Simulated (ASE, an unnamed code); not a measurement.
# Bare MgSe nanocube (64 atoms): geometry optimisation, part 2 of 2

Aim: bring bare MgSe nanocube (64 atoms) to a nearby minimum of the energy and see what moves.

unnamed code; Kohn-Sham DFT, PBE, PAW (set soft_2, large core), plane waves.

So far. Step 3 (Relaxation): The relaxation changed the energy by -117 meV/atom, and atoms moved by 0.29 Å r.m.s., 0.77 Å at most.

The database entry behind the starting cell differs from later determinations by our own check (0.1 to 0.3 % short, probably kX units), so it need not match the best structure at ambient conditions.

**5. Single point at the relaxed geometry**

One more single point at the end of the walk gives the fuller output and checks the residual forces.

Input file input.yaml:

```yaml
crystal:
  lattice:
    - [20.1765, 0.0, 0.0]
    - [0.0, 20.1765, 0.0]
    - [0.0, 0.0, 20.1765]
  atoms:
    - { symbol: Se, position: [0.30058, 0.30083, 0.30051] }
    - { symbol: Se, position: [0.29459, 0.29502, 0.56177] }
    - { symbol: Mg, position: [0.31036, 0.31061, 0.42826] }
    - { symbol: Mg, position: [0.31884, 0.31908, 0.68093] }
    [... 54 atom lines left out ...]
    - { symbol: Mg, position: [0.68941, 0.42831, 0.68961] }
    - { symbol: Se, position: [0.70506, 0.56177, 0.70537] }
    - { symbol: Se, position: [0.69951, 0.69944, 0.30083] }
    - { symbol: Mg, position: [0.68962, 0.68954, 0.42855] }
    - { symbol: Se, position: [0.70524, 0.70511, 0.56204] }
    - { symbol: Mg, position: [0.68094, 0.68092, 0.68117] }
kpoints:
  mp_grid: { grid: [1, 1, 1] }
hamiltonian:
  xc: pbe
  pseudopotentials: { kind: paw, core: large }
scf:
  occupations: { method: fixed }
output:
  forces: true
  populations: true
  dos:
    method: { smearing: { sigma: 0.08 } }
    de: 0.1
    projected: { site_lists: { Mg: [Mg], Se: [Se] } }
  eigenvalues: true
  write_density: true
  write_potential: true
  volumetric_format: npy
  elf: true
```

Run with:

```sh
dft run input.yaml --threads 8 --pin off --max-ram 15872MiB --backend cpu --events-out ev --progress --plain --runs-dir out
```

Numbers of over 12 decimals in the logs are rounded to 6 here.

The log of the run:

```text
[...]
Crystal: 64 atoms, lattice volume = 8213.675 Å³
Basis set: ecut = 420 eV, 160467 PW (Γ), exchange–correlation on 270×270×270 points (8 copies of the dense FFT grid, shifted against one another)
Bands: 320, of which v1, the nominal top of the filled ones, is band 256 counted from 1 (255 counted from 0)
Symmetry: 1 space group operations
[...]
k-points: 1
[...]
SCF iter   1: F=—  HF=-144145.131325 eV  |F-HF|=—  |Δ(HF+E_count)|=         —  Δρ=1.60e-2  dr2=5.01e1  ethr=3.10e-3  ⟨swp⟩=7.0  Hψ=1218  notcnv=0  defer=60
[...]
SCF iter  11: F=-144128.200694 eV  HF=-144128.200694 eV  |F-HF|=1.82e-8  |Δ(HF+E_count)|=   2.12e-8  Δρ=5.75e-7  dr2=3.49e-8  ethr=1.95e-11  ⟨swp⟩=35.0  Hψ=4191  notcnv=0
SCF 1 converged in 11 iterations: F = -144128.200694 eV  dr2 = 3.49e-8
[...]
WARN: The output density's exchange-correlation potential varies sharply where the density is thin. Do not read a vacuum level from v_tot or v_xc, or from such a field of the output density. On a cell that repeats whose density bears no net charge and no dipole along the vacuum's axis use v_es (v_loc + v_h of the components); [...]
SCF converged after 11 iterations
Free energy (F): -144128.200694 eV
[...]
Internal energy: -144128.200694 eV  (E = F + TS)
E sigma→0 (E₀):  -144128.200694 eV
Fermi energy:    -3.612803 eV
[...]
--- Forces (eV/Å), atoms counted from 1 ---
  atom   1  Se     0.00110387     0.00135992     0.00158784
  atom   2  Se    -0.00156704    -0.00517057     0.00022809
  atom   3  Mg     0.00000204    -0.00008215    -0.00806221
  atom   4  Mg    -0.00407560    -0.00540928     0.00504310
  atom   5  Se    -0.00327053     0.00299699    -0.00532377
  atom   6  Mg     0.00155263    -0.00804613    -0.00038712
  atom   7  Se    -0.00398377     0.00290502     0.00499596
  atom   8  Se    -0.00264804    -0.00015847    -0.00301395
  atom   9  Mg    -0.00858713     0.00012550     0.00062432
  atom  10  Mg    -0.00561228     0.00042283    -0.00097630
  atom  11  Se    -0.00304283    -0.00370247     0.00383311
  atom  12  Mg     0.00080215     0.00867299    -0.00109685
  atom  13  Mg    -0.00670824     0.00647840    -0.00636181
  atom  14  Se    -0.00588708     0.00412615    -0.00265013
[...]
atom  63  Se     0.00359214     0.00322373     0.00195684
  atom  64  Mg     0.00540479     0.00554317     0.00507257
  max |Σ_I F_I| component: 9.95e-6 eV/Å
--- Band table (eV) ---
[...]
--- Löwdin populations: 64 sites ---
  site symbol       q [e]
     0     Se      7.1441
     1     Se      7.2268
     2     Mg      8.5816
[...]
63     Mg      8.5602
  spilling = 0.010748 (of n_electrons = 512.000000)
```

Elapsed: 52 s, on 8 threads of Arm Neoverse V2, shared host; peak memory 7.2 GiB; 6.7 min of CPU time.

The program notes that the exchange-correlation potential is rough where the density is thin.

Read from the output:

```yaml
free_energy: -144128.2007 eV
free_energy_per_atom: -2252.0031 eV/atom
scf_cycles: 11
r_m_s_force_component: 0.00382 eV/Å
longest_force: 0.01129 eV/Å
fermi_energy: -3.613 eV
spacing_of_highest_filled_and_lowest_empty_level: 2.378 eV
spilling_of_the_projection: 0.01075
```

Löwdin charges by element and coordination (they lack the spilled electrons, 0.086 e an atom on average):

| element | coordination | atoms | mean charge (e) | spread | least | most |
| --- | --- | --- | --- | --- | --- | --- |
| Mg | all | 32 | 1.42 | 0.0116 | 1.39 | 1.44 |
| Mg | 3 | 4 | 1.44 | 0 | 1.44 | 1.44 |
| Mg | 4 | 12 | 1.42 | 0 | 1.42 | 1.42 |
| Mg | 5 | 12 | 1.42 | 0 | 1.42 | 1.42 |
| Mg | 6 | 4 | 1.39 | 0 | 1.39 | 1.39 |
| Se | all | 32 | -1.25 | 0.0479 | -1.31 | -1.14 |
| Se | 3 | 4 | -1.14 | 0 | -1.14 | -1.14 |
| Se | 4 | 12 | -1.23 | 1.0e-4 | -1.23 | -1.23 |
| Se | 5 | 12 | -1.28 | 1.0e-4 | -1.28 | -1.28 |
| Se | 6 | 4 | -1.31 | 0 | -1.31 | -1.31 |

States in the cell by windows of 1 eV, zero at the Fermi level; the larger projections on atomic orbitals stand beside the total:

| from (eV) | to (eV) | total | Se p | Mg s | Se s |
| --- | --- | --- | --- | --- | --- |
| -14 | -13 | 0.0 | 0.0 | 0.0 | 0.0 |
| -13 | -12 | 2.2 | 0.0 | 0.7 | 1.5 |
| -12 | -11 | 48.2 | 0.4 | 4.6 | 43.0 |
| -11 | -10 | 13.6 | 0.1 | 0.5 | 12.9 |
| -10 | -5 | 0.0 | 0.0 | 0.0 | 0.0 |
| -5 | -4 | 2.0 | 1.5 | 0.4 | 0.1 |
| -4 | -3 | 39.3 | 30.6 | 6.5 | 1.5 |
| -3 | -2 | 26.4 | 22.1 | 3.1 | 0.6 |
| -2 | -1 | 47.0 | 43.0 | 1.9 | 0.4 |
| -1 | 0 | 71.6 | 68.4 | 1.0 | 0.2 |
| 0 | 1 | 5.6 | 5.5 | 0.0 | 0.0 |
| 1 | 2 | 0.0 | 0.0 | 0.0 | 0.0 |
| 2 | 3 | 8.0 | 0.9 | 5.5 | 0.6 |
| 3 | 4 | 28.5 | 3.6 | 11.8 | 1.1 |
| 4 | 5 | 37.2 | 4.6 | 12.7 | 1.0 |

The curve was stored every 0.10 eV, coarse against its broadening of 0.08 eV, so these counts are rough.

With fixed occupations the program's Fermi level is the highest filled level; weight inside the gap is the broadening of levels at its edges.

The stored curve holds about 256 of the 512 electrons; the rest, give or take the few that broadening carries across the Fermi level, lie in deeper levels below its range.

The levels nearest the highest filled one (over half full), pooled over k-points and spins:

| level less the highest filled one (eV) | occupation |
| --- | --- |
| -0.215 | 2 |
| -0.215 | 2 |
| -0.0291 | 2 |
| -0.0014 | 2 |
| -0.0011 | 2 |
| 0 | 2 |
| 2.38 | 0 |
| 2.63 | 0 |
| 2.63 | 0 |
| 2.63 | 0 |
| 3.43 | 0 |
| 3.44 | 0 |

ELF in the ac plane at fractional y = 0.429, with atoms of Mg and Se within 0.2 Å of it. It is the smooth field of the valence electrons, not physical close to the nuclei.

Values, 13 rows by 16 columns, each cell a mean:
```
0.00 0.00 0.00 0.00 0.00 0.00 0.00 0.00 0.00 0.00 0.00 0.00 0.00 0.00 0.00 0.00
0.00 0.00 0.00 0.00 0.01 0.02 0.02 0.00 0.00 0.00 0.01 0.03 0.01 0.00 0.00 0.00
0.00 0.00 0.00 0.04 0.21 0.41 0.39 0.16 0.02 0.04 0.31 0.50 0.33 0.05 0.02 0.01
0.00 0.00 0.01 0.14 0.62 0.69 0.61 0.56 0.19 0.21 0.79 0.42 0.77 0.19 0.15 0.04
0.00 0.00 0.00 0.06 0.40 0.67 0.59 0.34 0.39 0.33 0.45 0.60 0.45 0.28 0.40 0.31
0.00 0.00 0.00 0.00 0.04 0.15 0.27 0.48 0.54 0.66 0.35 0.31 0.23 0.77 0.40 0.81
0.00 0.00 0.00 0.07 0.40 0.63 0.54 0.32 0.50 0.44 0.42 0.57 0.43 0.37 0.55 0.46
0.00 0.00 0.01 0.18 0.67 0.62 0.63 0.43 0.26 0.19 0.74 0.42 0.73 0.20 0.25 0.07
0.00 0.00 0.00 0.02 0.15 0.30 0.32 0.31 0.64 0.62 0.28 0.36 0.26 0.62 0.64 0.64
0.00 0.00 0.00 0.00 0.03 0.07 0.16 0.51 0.63 0.68 0.41 0.17 0.29 0.76 0.58 0.76
0.00 0.00 0.00 0.00 0.00 0.01 0.02 0.14 0.38 0.34 0.08 0.01 0.05 0.24 0.34 0.23
0.00 0.00 0.00 0.00 0.00 0.00 0.00 0.00 0.01 0.01 0.00 0.00 0.00 0.01 0.01 0.01
0.00 0.00 0.00 0.00 0.00 0.00 0.00 0.00 0.00 0.00 0.00 0.00 0.00 0.00 0.00 0.00
```
Columns run along a (16.0 Å, from fractional 0.00 to 0.79 of the cell), rows up along c (20.2 Å). Atoms in or near the plane, at fractional coordinates: Mg at (0.31, 0.31), Se at (0.29, 0.44), Mg at (0.30, 0.57), Se at (0.29, 0.71), Mg at (0.57, 0.30), Se at (0.44, 0.29), Mg at (0.43, 0.43), Se at (0.56, 0.44), Mg at (0.57, 0.57), Se at (0.44, 0.56), Mg at (0.43, 0.70), Se at (0.56, 0.71), Se at (0.71, 0.29), Mg at (0.70, 0.43) and more.

Valence density in the ac plane at fractional y = 0.429, with atoms of Mg and Se within 0.2 Å of it. It is the smooth field of the valence electrons, not physical close to the nuclei.

Ten steps, logarithmic in the rise over the least value, from '0' (0 e/Å³) to '9' (18 e/Å³), each cell a mean:
```
00000000000000000000000000000000000000000000
00000000000000000000000000000000000000000000
00000000000000000000000000000000000000000000
00000000000000000000000000000000000000000000
00000000000000000000000000000000000000000000
00000000000000112110000000001122211000000000
00000000000001332332112674112332332114641000
00000000000001333332114896112333332127983000
00000000000000112211001121100111111011221100
00000000000000026741123333211137631112333210
00000000000000048961123323321159951123322321
00000000000000011110012232210111110012233210
00000000000001233321101231011233321101331000
00000000000012322332115996112331232116995000
00000000000001233221101442001233321112441000
00000000000000013531011222110013310112222110
00000000000000028983123323321169951123323320
00000000000000002321123333321024410123333210
00000000000000000000001111100000000000111000
00000000000000000000000000000000000000000000
00000000000000000000000000000000000000000000
00000000000000000000000000000000000000000000
00000000000000000000000000000000000000000000
00000000000000000000000000000000000000000000
```
Columns run along a (16.0 Å, from fractional 0.00 to 0.79 of the cell), rows up along c (20.2 Å). Atoms in or near the plane, at fractional coordinates: Mg at (0.31, 0.31), Se at (0.29, 0.44), Mg at (0.30, 0.57), Se at (0.29, 0.71), Mg at (0.57, 0.30), Se at (0.44, 0.29), Mg at (0.43, 0.43), Se at (0.56, 0.44), Mg at (0.57, 0.57), Se at (0.44, 0.56), Mg at (0.43, 0.70), Se at (0.56, 0.71), Se at (0.71, 0.29), Mg at (0.70, 0.43) and more.

Mean Löwdin charges: Mg +1.42, Se -1.25 e (they miss 1.1 % of the electrons, so they add up to more than the cell's charge). The largest share in the top eV of filled states is Se p (98 % of the projected weight), and in the lowest eV of empty states Mg s (77 % of the projected weight).

The surroundings of Se1, whose charge lies farthest from its element's mean, nearest first, numbered as they follow in the input and with coordinates relative to it.

| atom | x | y | z | distance (Å) | bonds | Löwdin charge (e) |
| --- | --- | --- | --- | --- | --- | --- |
| Se1 | 0.00 | 0.00 | 0.00 | 0.00 | 3 | -1.14 |
| Mg6 | 0.20 | 2.58 | 0.20 | 2.59 | 4 | 1.42 |
| Mg17 | 2.58 | 0.20 | 0.20 | 2.59 | 4 | 1.42 |
| Mg3 | 0.20 | 0.20 | 2.58 | 2.59 | 4 | 1.42 |
| Se7 | -0.22 | 2.75 | 2.75 | 3.90 | 5 | -1.28 |
| Se22 | 2.75 | -0.23 | 2.75 | 3.90 | 5 | -1.28 |
| Se28 | 2.75 | 2.75 | -0.23 | 3.90 | 5 | -1.28 |
| Mg29 | 2.60 | 2.60 | 2.60 | 4.50 | 6 | 1.39 |
| Se18 | 5.27 | -0.12 | -0.11 | 5.27 | 4 | -1.23 |
| Se5 | -0.12 | 5.27 | -0.11 | 5.27 | 4 | -1.23 |
| Se2 | -0.12 | -0.12 | 5.27 | 5.27 | 4 | -1.23 |

The column of bonds counts only the pairs Mg-Se within 3.23 Å; other neighbours, such as metal atoms beside each other in a compound, aren't counted, and periodic images can show an atom twice.

**6. What came out**

```yaml
energy_change_in_the_relaxation: -116.5 meV/atom
r_m_s_displacement: 0.289 Å
largest_displacement: 0.771 Å
free_energy_per_atom: -2252.0031 eV/atom
r_m_s_force_component: 0.00382 eV/Å
spacing_of_highest_filled_and_lowest_empty_level: 2.378 eV
wall_time_of_the_3_dft_runs: 3.9 min
```

Relaxation lowers the energy by 117 meV/atom and moves atoms by 0.29 Å r.m.s.; the r.m.s. force component goes from 0.48 to 0.0038 eV/Å, and the gap from 0.751 to 2.38 eV. By the final cutoffs no bond was broken or made. From the first step to the last the energy fell by 7.458 eV, and the largest move was 0.77 Å (Mg13, with 1 other atom within 2 % of it). The Mg-Se bonds go from 2.726 Å (spread 0.027) to 2.676 Å (spread 0.088). Counting bonds as in the table, 38 % of Mg atoms have 4 and as many 5 and 38 % of Se atoms have 4 and as many 5 bonded neighbours. Between filled and empty levels lie 2.38 eV (at Γ alone); a semilocal functional tends to put such gaps too low.

[Logs are printed without paths, hosts, clocks, repeated set-up lines and the standing remarks that a program may print on its own settings, such as how far it seeks lower states.]

[Hosts, paths, dates, database ids (printed as entryN), source tags and the programs' standing remarks are cut or masked in the printed files.]
